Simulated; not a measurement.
# Angle-resolved view of the (111) face of CsCl-type NbRu (slab Nb5Ru6), part 3 of 3

Aim: the bands that angle-resolved photoemission would see on the (111) face of CsCl-type NbRu (slab Nb5Ru6), and the vacuum level.

DFT, PBEsol, plane-wave PAW, default files, scalar-relativistic (the session's first sound run).

So far. Step 2 (Bands by layer): The largest force component on a free atom is 0.005 eV/Å, so the atoms are at rest for these settings too. At the Fermi level the DOS is 12.32 states/eV a cell, and on the broadened curves Ru 4d holds 45 % of the total there. Step 3 (With spin–orbit coupling): Of the bands kept, 2 cross the Fermi level on this path (spinor bands, one electron each).

## (4) Spin texture

Level of this step: DFT, PBEsol, plane-wave PAW, default files, with spin-orbit coupling.

Spinor states on a small grid round the zone centre. With an inversion centre and no moments every level is a pair of opposite spins, so no net spin is expected.

Input file input.yaml:

```yaml
crystal:
  lattice:
    - [4.5028559826, 0.0, 0.0]
    - [2.2514279913, 3.8995876705, 0.0]
    - [0.0, 0.0, 23.1914162855]
  atoms:
    - { symbol: Ru, position: [0.3333333333, 0.3333333333, 0.6772561137] }
    - { symbol: Nb, position: [0.6666666667, 0.6666666667, 0.6546084652] }
    - { symbol: Ru, position: [0.0, 0.0, 0.6153817199] }
    - { symbol: Nb, position: [0.3333333333, 0.3333333333, 0.5775317565] }
    - { symbol: Ru, position: [0.6666666667, 0.6666666667, 0.539632837] }
    - { symbol: Nb, position: [0.0, 0.0, 0.5] }
    - { symbol: Ru, position: [0.3333333333, 0.3333333333, 0.460367163] }
    - { symbol: Nb, position: [0.6666666667, 0.6666666667, 0.4224682435] }
    - { symbol: Ru, position: [0.0, 0.0, 0.3846182801] }
    - { symbol: Nb, position: [0.3333333333, 0.3333333333, 0.3453915348] }
    - { symbol: Ru, position: [0.6666666667, 0.6666666667, 0.3227438863] }
kpoints:
  mp_grid: { grid: [12, 12, 1] }
  band_path:
    path:
      - [-0.1074978, -0.1468447, 0.0]
      - [-0.0806233, -0.1334075, 0.0]
      - [-0.0537489, -0.1199702, 0.0]
      - [-0.0268744, -0.106533, 0.0]
      - [0.0, -0.0930958, 0.0]
      - [0.0268744, -0.0796586, 0.0]
      # [... 73 more points ...]
      - [0.0806233, 0.1334075, 0.0]
      - [0.1074978, 0.1468447, 0.0]
    npoints: 1
scf:
  occupations: { method: fermi_dirac, width: 0.05 }
  n_extra_bands: 24
hamiltonian:
  xc: pbesol
  pseudopotentials: { kind: paw_fr }
output:
  forces: true
  write_potential: true
  volumetric_format: []
  fatbands: true
magnetization:
  noncollinear: true
  spin_orbit: true
```

The run is started by

```
dft run input.yaml --threads 8 --pin off --max-ram 20480MiB --backend cpu --events-out ev --progress --plain --runs-dir out
```

Numbers of over 12 decimals in the logs are rounded to 6 here.

The program printed:

```text
[...]
Crystal: 11 atoms, lattice volume = 407.225 Å³
Basis set: ecut = 420 eV, 7967 PW (Γ), exchange–correlation on 64×64×320 points (8 copies of the dense FFT grid, shifted against one another)
Bands: 185, of which v1, the nominal top of the filled ones, is band 161 counted from 1 (160 counted from 0)
Symmetry: 12 space group operations + 12 with time reversal
[...]
k-points: 19 of 144
Projection manifold: j_resolved (fully-relativistic pseudo-atomic orbitals)
[...]
SCF iter   1: F=—  HF=-57394.719338 eV  |F-HF|=—  |Δ(HF+E_count)|=         —  Δρ=6.51e-2  dr2=3.40e1  dr2_m=0.00e0 (ungated)  ethr=3.10e-3  |M|=0.00e0 ∫|m|=0.00e0 μB  |m|>n=0.0e0 m-floor=0.0e0 τ_xc=0.0e0  β_m=1.00  ⟨swp⟩=9.6  Hψ=19212  notcnv=0
[...]
SCF iter  12: F=-57386.429034 eV  HF=-57386.429034 eV  |F-HF|=3.19e-8  |Δ(HF+E_count)|=   4.71e-8  Δρ=1.51e-6  dr2=1.13e-8  dr2_m=0.00e0 (ungated)  ethr=6.21e-11  |M|=0.00e0 ∫|m|=0.00e0 μB  |m|>n=0.0e0 m-floor=0.0e0 τ_xc=0.0e0  ⟨swp⟩=16.6  Hψ=29249  notcnv=0
SCF 1 converged in 12 iterations: F = -57386.429034 eV  dr2 = 1.13e-8
[...]
SCF converged after 12 iterations
Magnetization: |M| = 0.0000 μB,  M = (+0.0000, +0.0000, +0.0000) μB
Absolute magnetization: 0.0000 μB (∫|m|)
  site 0: m = (+0.0000, +0.0000, +0.0000) μB, |m| = 0.0000 μB  (R = 0.95 Å)
  site 1: m = (+0.0000, +0.0000, +0.0000) μB, |m| = 0.0000 μB  (R = 1.09 Å)
  site 2: m = (+0.0000, +0.0000, +0.0000) μB, |m| = 0.0000 μB  (R = 1.10 Å)
  site 3: m = (+0.0000, +0.0000, +0.0000) μB, |m| = 0.0000 μB  (R = 0.95 Å)
  site 4: m = (+0.0000, +0.0000, +0.0000) μB, |m| = 0.0000 μB  (R = 1.10 Å)
  site 5: m = (+0.0000, +0.0000, +0.0000) μB, |m| = 0.0000 μB  (R = 1.10 Å)
  site 6: m = (+0.0000, +0.0000, +0.0000) μB, |m| = 0.0000 μB  (R = 1.10 Å)
  site 7: m = (+0.0000, +0.0000, +0.0000) μB, |m| = 0.0000 μB  (R = 0.95 Å)
  site 8: m = (+0.0000, +0.0000, +0.0000) μB, |m| = 0.0000 μB  (R = 1.10 Å)
  site 9: m = (+0.0000, +0.0000, +0.0000) μB, |m| = 0.0000 μB  (R = 1.09 Å)
  site 10: m = (+0.0000, +0.0000, +0.0000) μB, |m| = 0.0000 μB  (R = 0.95 Å)
Free energy (F): -57386.429034 eV
[...]
Internal energy: -57386.326123 eV  (E = F + TS)
E sigma→0 (E₀):  -57386.377579 eV
Entropy (-TS):   -0.102911 eV (-9.356 meV/atom)
Fermi energy:    6.268385 eV
[...]
--- Forces (eV/Å), atoms counted from 1 ---
  atom   1  Ru     0.00000000     0.00000000     0.02046643
  atom   2  Nb     0.00000000     0.00000000     0.00095555
  atom   3  Ru     0.00000000     0.00000000    -0.00088662
  atom   4  Nb     0.00000000    -0.00000000    -0.01315115
  atom   5  Ru     0.00000000    -0.00000000     0.31104390
  atom   6  Nb     0.00000000     0.00000000     0.00000000
  atom   7  Ru    -0.00000000     0.00000000    -0.31104390
  atom   8  Nb     0.00000000     0.00000000     0.01315115
  atom   9  Ru     0.00000000    -0.00000000     0.00088662
  atom  10  Nb     0.00000000    -0.00000000    -0.00095555
  atom  11  Ru     0.00000000    -0.00000000    -0.02046643
  max |Σ_I F_I| component: 2.08e-17 eV/Å
--- Band table (eV; the first three rows and the last of 19) ---
  k-point 0: bands = [... 157 lower, 5.9872, 5.9940, 5.9940, 6.0122, 6.0122, 6.3055, 6.3055, 6.5757, ... 20 higher]
  k-point 1: bands = [... 157 lower, 5.9581, 5.9716, 5.9716, 6.0199, 6.0199, 6.3749, 6.3749, 6.6139, ... 20 higher]
  k-point 2: bands = [... 157 lower, 5.9077, 5.9143, 5.9143, 6.1044, 6.1044, 6.4450, 6.4450, 6.7144, ... 20 higher]
  k-point 18: bands = [... 157 lower, 5.7872, 6.0984, 6.0984, 6.1444, 6.1444, 6.2844, 6.2844, 6.3372, ... 20 higher]
```

It took 16 min on 8 threads of Arm Neoverse V1, shared host; peak memory 10 GiB.

The spin that the program lists for each member of a degenerate pair is arbitrary, and the pair's sum vanishes, so no texture is drawn.

## (5) Other settings: scf.initial_density.chi_scale = 0.0 and accuracy = "medium"

This step: DFT, PBEsol, plane-wave PAW, default files, scalar-relativistic; changed: scf.initial_density.chi_scale = 0.0, accuracy = "medium".

Some settings are changed to see whether the read-outs move.

Changes to input.yaml since step 4:

```diff
@@ -19,20 +19,9 @@
   mp_grid: { grid: [12, 12, 1] }
-  band_path:
-    path:
-      - [-0.1074978, -0.1468447, 0.0]
-      - [-0.0806233, -0.1334075, 0.0]
-      - [-0.0537489, -0.1199702, 0.0]
-      - [-0.0268744, -0.106533, 0.0]
-      - [0.0, -0.0930958, 0.0]
-      - [0.0268744, -0.0796586, 0.0]
-      # [... 73 more points ...]
-      - [0.0806233, 0.1334075, 0.0]
-      - [0.1074978, 0.1468447, 0.0]
-    npoints: 1
 scf:
   occupations: { method: fermi_dirac, width: 0.05 }
-  n_extra_bands: 24
+  n_extra_bands: 12
+  initial_density: { chi_scale: 0.0 }
 hamiltonian:
   xc: pbesol
-  pseudopotentials: { kind: paw_fr }
+  pseudopotentials: { kind: paw }
 output:
@@ -41,5 +30,7 @@
   volumetric_format: []
-  fatbands: true
-magnetization:
-  noncollinear: true
-  spin_orbit: true
+  dos:
+    projected: true
+    de: 0.05
+    e_range: [-30, 12]
+    method: { smearing: { sigma: 0.15, scheme: gaussian } }
+accuracy: medium
```

The program printed:

```text
[...]
Crystal: 11 atoms, lattice volume = 407.225 Å³
Basis set: ecut = 420 eV, 7967 PW (Γ), exchange–correlation on 64×64×320 points (8 copies of the dense FFT grid, shifted against one another)
Bands: 93, of which v1, the nominal top of the filled ones, is band 81 counted from 1 (80 counted from 0)
Symmetry: 12 space group operations
[...]
k-points: 19 of 144
[...]
SCF iter   1: F=—  HF=-57380.544998 eV  |F-HF|=—  |Δ(HF+E_count)|=         —  Δρ=6.51e-2  dr2=3.45e1  ethr=3.10e-3  ⟨swp⟩=10.1  Hψ=8200  notcnv=0
[...]
SCF iter  12: F=-57372.251003 eV  HF=-57372.251003 eV  |F-HF|=3.49e-8  |Δ(HF+E_count)|=   5.35e-8  Δρ=1.50e-6  dr2=1.00e-8  ethr=6.21e-11  ⟨swp⟩=15.6  Hψ=15411  notcnv=0
SCF 1 converged in 12 iterations: F = -57372.251003 eV  dr2 = 1.00e-8
[...]
SCF converged after 12 iterations
Free energy (F): -57372.251003 eV
[...]
Internal energy: -57372.148510 eV  (E = F + TS)
E sigma→0 (E₀):  -57372.199757 eV
Entropy (-TS):   -0.102493 eV (-9.318 meV/atom)
Fermi energy:    6.268048 eV
[...]
--- Forces (eV/Å), atoms counted from 1 ---
  atom   1  Ru    -0.00000000     0.00000000     0.00535331
  atom   2  Nb    -0.00000000     0.00000000    -0.00410403
  atom   3  Ru    -0.00000000     0.00000000    -0.00402371
  atom   4  Nb     0.00000000    -0.00000000    -0.00253105
  atom   5  Ru     0.00000000     0.00000000     0.31104444
  atom   6  Nb     0.00000000     0.00000000     0.00000000
  atom   7  Ru    -0.00000000    -0.00000000    -0.31104444
  atom   8  Nb     0.00000000     0.00000000     0.00253105
  atom   9  Ru     0.00000000    -0.00000000     0.00402371
  atom  10  Nb     0.00000000    -0.00000000     0.00410403
  atom  11  Ru    -0.00000000    -0.00000000    -0.00535331
  max |Σ_I F_I| component: 1.99e-17 eV/Å
--- Band table (eV; the first three rows and the last of 19) ---
  k-point 0: bands = [... 77 lower, 5.9851, 5.9851, 5.9998, 5.9998, 6.3027, 6.5950, 6.5950, 6.6985, ... 8 higher]
  k-point 1: bands = [... 77 lower, 5.9264, 5.9607, 5.9653, 6.0157, 6.3733, 6.6260, 6.6307, 6.7402, ... 8 higher]
  k-point 2: bands = [... 77 lower, 5.8771, 5.8924, 5.9102, 6.1031, 6.4443, 6.7146, 6.7211, 6.7975, ... 8 higher]
  k-point 18: bands = [... 77 lower, 5.7623, 5.7623, 6.1172, 6.1172, 6.2852, 6.3388, 6.6962, 6.6962, ... 8 higher]
```

Wall time 12 s (8 threads); peak memory 2 GiB.

This step gave:

- free energy: -57372.2510 eV
- energy at zero smearing: -57372.1998 eV
- smearing term TS: 0.1025 eV
- work function, upper face: 4.439 eV
- work function, lower face: 4.439 eV

Side by side:

```tsv
quantity	this run	base run	difference
work function, upper face (eV)	4.4385	4.4383	2.0e-4
work function, lower face (eV)	4.4385	4.4383	2.0e-4
```

The work function move by 0.00 eV at most against the base run, and the converged energy is the same to the last digits.

## (6) Summary of results

| Item | Value |
| --- | --- |
| work function | 4.44 eV |
| Ru 4d centre of the filled part above −10 eV, from the plotted curve, middle | -3.15 eV |
| Ru 4d centre of the filled part above −10 eV, from the plotted curve, layer 3 | -2.69 eV |
| Ru 4d centre of the filled part above −10 eV, from the plotted curve, layer 1 | -2.34 eV |
| Nb 4d centre of the filled part above −10 eV, from the plotted curve, middle | -3.08 eV |

The Fermi level of the (111) face of CsCl-type NbRu (slab Nb5Ru6) lies 4.44 eV below the vacuum. Only the strongest levels a point were stored, too few to count surface states. In the main run, from 1486.7 eV towards hard X-rays the Ru 5s share grows by 17 points, as its cross section falls more slowly with photon energy than those of the shells it gains on. With spin-orbit coupling on, the work function stays within 0.02 eV. Small or evenly spaced maxima in the DOS and spectra can be ripples of the k-mesh or the slab's few quantum-well levels. The slab's own atoms span 8.2 Å, so bulk bands appear as a few quantum-well levels, and states of the two faces can mix.

[Logs are printed without paths, hosts, clocks, repeated set-up lines and the standing remarks that a program may print on its own settings, such as how far it seeks lower states.]

[Hosts, paths, dates, database ids (printed as entryN), source tags and the programs' standing remarks are cut or masked in the printed files.]

[Maps of the electrostatic potential energy from the program leave out the sawtooth potential of an applied field or a dipole correction, so their vacuum need not be flat; work functions include it.]
